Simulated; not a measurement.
## NbC (Niobocarbide, Fm-3m): free strain along [100] against strain, fitted and tested on a withheld row

System: NbC (Niobocarbide, Fm-3m), 1 C and 1 Nb in the cell. From the study “NbC (Niobocarbide, Fm-3m) under uniaxial strain along [001]”.

Method: DFT LDA, scalar-relativistic, plane waves, PAW; PAW set soft_1. Settings shared by all rows: cutoff 420 eV. The runs are without spin polarisation, although the cell has an odd electron count. The PAW files were made for PBE; the program adapts parts of them to the functional of the run, but their partial waves stay those of PBE, an approximation that was not tested in this session. Only the zone centre was solved, so an instability at another wavevector cannot show here.

Stress is positive in compression; energies are extrapolated to zero smearing, and E0 is that at rest; the edges not held and the atoms are relaxed in each cell; all runs use 16×16×16 k points and Methfessel-Paxton smearing of 0.2 eV.

Results; the value marked ? is withheld:

| strain (%) | free strain along [100] (%) |
| --- | --- |
| -4 | 0.634 |
| -3 | 0.459 |
| -2 | 0.299 |
| -1 | 0.147 |
| 0 | 0.000 |
| 1 | ? |
| 2 | -0.270 |
| 3 | -0.402 |
| 4 | -0.536 |

**Question.** Choose a law, fit it, and give the withheld free strain along [100] (strain = 1 %).

**Law.** A free edge answers a strain in proportion at first, so a cubic holds the ratio and its change. In symbols, y = c0 + c1 x + c2 x² + c3 x³, both in %, with free strain along [100] in %.

**Fit.** Least squares on 8 rows gives c0 = 0.0019946, c1 = -0.14068, c2 = 0.0029495 and c3 = -3.4368e-4.

| strain (%) | computed | fit | computed − fit |
| --- | --- | --- | --- |
| -4 | 0.634 | 0.6339 | 0.0001 |
| -3 | 0.459 | 0.4599 | -0.0009 |
| -2 | 0.299 | 0.2979 | 0.0011 |
| -1 | 0.147 | 0.1460 | 0.0010 |
| 0 | 0.000 | 0.0020 | -0.0020 |
| 2 | -0.270 | -0.2703 | 0.0003 |
| 3 | -0.402 | -0.4028 | 0.0008 |
| 4 | -0.536 | -0.5355 | -0.0005 |

At zero strain the ratio is −c1 = 0.141, the Poisson ratio for this pair of directions.

**Prediction.** At strain = 1 % the law predicts -0.1361 %. The computed value is -0.137 %, 0.0009 below the prediction (0.7 % of it). The row lies between fitted rows, so this is an interpolation. The miss is about equal to the rms residual of the fit, 0.0010.

Wall times in the study that this comes from, which may hold more runs than are used here (LDA, NbC, 2 atoms, cutoff 420 eV), all on 4 threads of Arm Neoverse V1, shared host:

| run | k-mesh | runs | wall time |
| --- | --- | --- | --- |
| cell relaxation | 8×8×8 | 1 | 1.3 s |
| cell relaxation | 16×16×16 | 10 | 2.9 to 7.6 s each |
| DFPT phonons | 16×16×16 | 9 | 9 to 23 s each |

[Hosts, paths, dates, database ids (printed as entryN), source tags and the programs' standing remarks are cut or masked in the printed files.]
